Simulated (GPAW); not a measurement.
## Mo: plasmons and their dispersion

Aim: the loss function of Mo against energy and momentum transfer, as electron energy-loss or inelastic X-ray scattering sees it.

Program: GPAW 26.7.0. Level of theory: DFT, LDA, plane-wave PAW (GPAW data sets), scalar-relativistic, RPA, finite momentum transfer. Results are calculated unless marked as measured.

### 1. Set-up

Symmetry: Im-3m, No. 229, cubic system. Conventional cell: a = 3.147 Å, b = 3.147 Å, c = 3.147 Å, α = 90.00°, β = 90.00°, γ = 90.00°. Nearest to Mo lie 8 Mo at 2.73 Å.

Coordinates:

```cif
data_structure
_symmetry_space_group_name_H-M 'Im-3m'
_symmetry_Int_Tables_number 229
_cell_length_a 3.1468
_cell_length_b 3.1468
_cell_length_c 3.1468
_cell_angle_alpha 90.000
_cell_angle_beta 90.000
_cell_angle_gamma 90.000
_cell_volume 31.16
loop_
_atom_site_label
_atom_site_type_symbol
_atom_site_symmetry_multiplicity
_atom_site_Wyckoff_symbol
_atom_site_fract_x
_atom_site_fract_y
_atom_site_fract_z
_atom_site_occupancy
Mo1 Mo 2 a 0.00000 0.00000 0.00000 1
```

### 2. Bands for the response

The response needs many more empty bands than the density does.

This step: DFT, LDA, plane-wave PAW (GPAW data sets), scalar-relativistic, bands at fixed density (GPAW 26.7.0).

nscf.py reads:

```python
from ase.dft.bandgap import bandgap
from gpaw import GPAW, FermiDirac

calc = GPAW('gs.gpw').fixed_density(kpts={'size': (15, 15, 15), 'gamma': True}, nbands=28, convergence={'bands': 22},
                                    occupations=FermiDirac(0.05), txt='nscf.txt')
print('gap (eV)', bandgap(calc, output=None)[0])
print('direct gap (eV)', bandgap(calc, direct=True, output=None)[0])
print('top band over the Fermi level (eV)', min(calc.get_eigenvalues(kpt=k)[21] for k in range(len(calc.get_ibz_k_points()))) - calc.get_fermi_level())
calc.write('full.gpw', mode='all')
```

The run is started by

```sh
> OMP_NUM_THREADS=1 python nscf.py
```

Numbers of over 12 decimals in the logs are rounded to 6 here.

Log:

```text
Diagonalizing LCAO Hamiltonian
Converting LCAO to pw mode
convergence criteria:
- Maximum integral of absolute [eigenst]ate change: 4e-08 eV^2 / valence electron
maximum number of iterations: 150

SCF iterations
|iter     |      energy | eigst |  dens |
|iter:   1||             | +3.17 |       |
|iter:   2||             | +1.00 |       |
|iter:   3||             | -1.35 |       |
|iter:   4||             | -3.30 |       |
|iter:   5||             | -5.47 |       |
|iter:   6||             | -7.07 |       |
|iter:   7||             | -8.10c|       |
SCF steps: 7
  __  _  _
 | _ |_)|_||  |
 |__||  | ||/\| - 26.7.0

Versions:
  Python: 3.12.14
  ASE:    3.29.0
  Numpy:  2.5.5
  Scipy:  1.18.1
  Libxc:  7.0.0

Input parameters:
  mode=PW(ecut=500.0),
  convergence={'bands': 22},
  gpts=array([15, 15, 15]),
  kpts=MonkhorstPack(size=(15, 15, 15), gamma=True),
  maxiter=150,
  nbands=28,
  occupations=Occupations(name='fermi-dirac', width=0.05, fixmagmom=False),
  parallel={},
  xc=XC(name='LDA')

--- standard output ---
gap (eV) 0.0
direct gap (eV) 0.0
top band over the Fermi level (eV) 36.431631
```

The job ended after 21 s (1 thread of Intel Xeon at 2.70GHz, shared host; peak memory 0.16 GiB).

### 3. Loss at finite momentum

The inverse dielectric function at finite momentum is what electrons and inelastic X-rays measure.

This step: DFT, LDA, plane-wave PAW (GPAW data sets), scalar-relativistic, RPA, finite momentum transfer (GPAW 26.7.0).

eels.py reads:

```python
import numpy as np
from gpaw.response.df import DielectricFunction

df = DielectricFunction('full.gpw', frequencies={'type': 'nonlinear', 'domega0': 0.03, 'omega2': 8},
                        ecut=50,
                        eta=0.15,
                        nbands=22,
                        txt='df.txt')
for i, q_c in enumerate([[0.0666666667, 0.0000000000, 0.0000000000], [0.1333333333, 0.0000000000, 0.0000000000], [0.2000000000, 0.0000000000, 0.0000000000], [0.2666666667, 0.0000000000, 0.0000000000], [0.3333333333, 0.0000000000, 0.0000000000], [0.4000000000, 0.0000000000, 0.0000000000]]):
    df.get_eels_spectrum(xc='RPA', q_c=np.array(q_c), filename=f'eels_{i}.csv')
```

The run is started by

```sh
> OMP_NUM_THREADS=1 python eels.py
```

Log:

```text
Using integrator: PointIntegrator
NonLinearFrequencyDescriptor(from 0.000 to 106.549 eV, 546 points)
Nonperiodic BCs:  [False False False]
Using integrator: PointIntegrator
NonLinearFrequencyDescriptor(from 0.000 to 106.549 eV, 546 points)
Nonperiodic BCs:  [False False False]
Using integrator: PointIntegrator

Calculating chi0 body with:
    Ground state adapter containing:
    Number of spins: 1
    Number of kpoints: 3375
    Number of irreducible kpoints: 120
    Number of completely occupied states: 6
    Number of partially occupied states: 9

    Linear response parametrization:
    q_c: [0.0666666667, 0.0, 0.0]
    Number of frequency points: 546
    Planewave cutoff: 50.0
    Number of bands: 22
    Number of planewaves: 13
    Broadening (eta): 0.15

Integrating chi0 body.

Symmetries of q_c:
    Direct symmetries (Uq -> q): 4
    Indirect symmetries (TUq -> q): 0
In total 4 allowed symmetries.

960 groups of equivalent kpoints. 71.555556% reduction.

Integral kind: spectral function
```

Run time: 80 s. Hardware: 1 thread; peak memory 0.19 GiB.

Read-outs, printed or worked out from the files:

```
centre of weight of the strongest loss peak in the window : 25.01 eV
```

The loss function −Im 1/ε(q,E) has structure finer than the step of the table below, so its rows give means over 2 eV, whole bins alone (the curve runs from 0 to 36 eV). Peaks (eV: height): q = 0.19 Å⁻¹ 10.6: 0.891, 24.7: 3.61; q = 0.38 Å⁻¹ 11.0: 0.787, 24.3: 2.89, 25.9: 2.79; q = 0.56 Å⁻¹ 11.0: 0.682, 24.2: 2.52; q = 0.75 Å⁻¹ 11.4: 0.699, 24.3: 2.15; q = 0.94 Å⁻¹ 11.6: 0.557, 24.5: 1.68.

The momentum lies along (0.00, 0.71, 0.71); shown as far as the bands summed reach, 36 eV; sum at mesh points, not converged in k. The loss function −Im 1/ε(q,E) by energy loss; means over each step:

```tsv
energy loss (eV)	q = 0.19 Å⁻¹	q = 0.38 Å⁻¹	q = 0.56 Å⁻¹	q = 0.75 Å⁻¹	q = 0.94 Å⁻¹	q = 1.13 Å⁻¹
2	0.0244	0.0194	0.0202	0.0221	0.0252	0.0297
4	0.0374	0.0389	0.0397	0.0477	0.0556	0.0610
6	0.0482	0.0502	0.0584	0.0677	0.0784	0.0916
8	0.0845	0.0955	0.105	0.120	0.139	0.149
10	0.447	0.412	0.384	0.361	0.346	0.332
12	0.393	0.450	0.506	0.514	0.453	0.374
14	0.424	0.378	0.308	0.264	0.264	0.260
16	0.442	0.404	0.367	0.317	0.279	0.273
18	0.358	0.380	0.404	0.425	0.411	0.360
20	0.662	0.678	0.659	0.613	0.598	0.611
22	1.21	1.14	1.09	1.04	0.954	0.851
24	2.72	2.46	2.27	1.92	1.54	1.18
26	2.59	2.43	2.00	1.67	1.38	1.10
28	1.15	1.28	1.42	1.39	1.26	1.11
30	0.446	0.526	0.646	0.752	0.746	0.776
32	0.314	0.334	0.390	0.482	0.540	0.595
34	0.151	0.159	0.188	0.234	0.290	0.369
```

### 4. Results

| Property | Result |
| --- | --- |
| centre of weight of the strongest loss peak in the window (loss at finite momentum, q = 0.19 per Å) | 25.0 eV |

In words: At q = 0.19 Å⁻¹ the loss function has distinct maxima near 10.6 eV, 15.0 eV, 24.7 eV and 26.0 eV. Loss at finite momentum: the centre of weight of the main loss peak, taken over the points above half height, moves from 25.0 eV at q = 0.19 Å⁻¹ to 25.4 eV at 0.94 Å⁻¹. Heights and fine structure depend on the k-mesh and the broadening typed. The window ends at 36 eV, and stronger loss can lie above it. 

[Machine, clock and banner lines and Python warnings are left out of the logs.]

[Logs are printed without paths, hosts, clocks, repeated set-up lines and the standing remarks that a program may print on its own settings, such as how far it seeks lower states.]

[Hosts, paths, dates, database ids (printed as entryN), source tags and the programs' standing remarks are cut or masked in the printed files.]
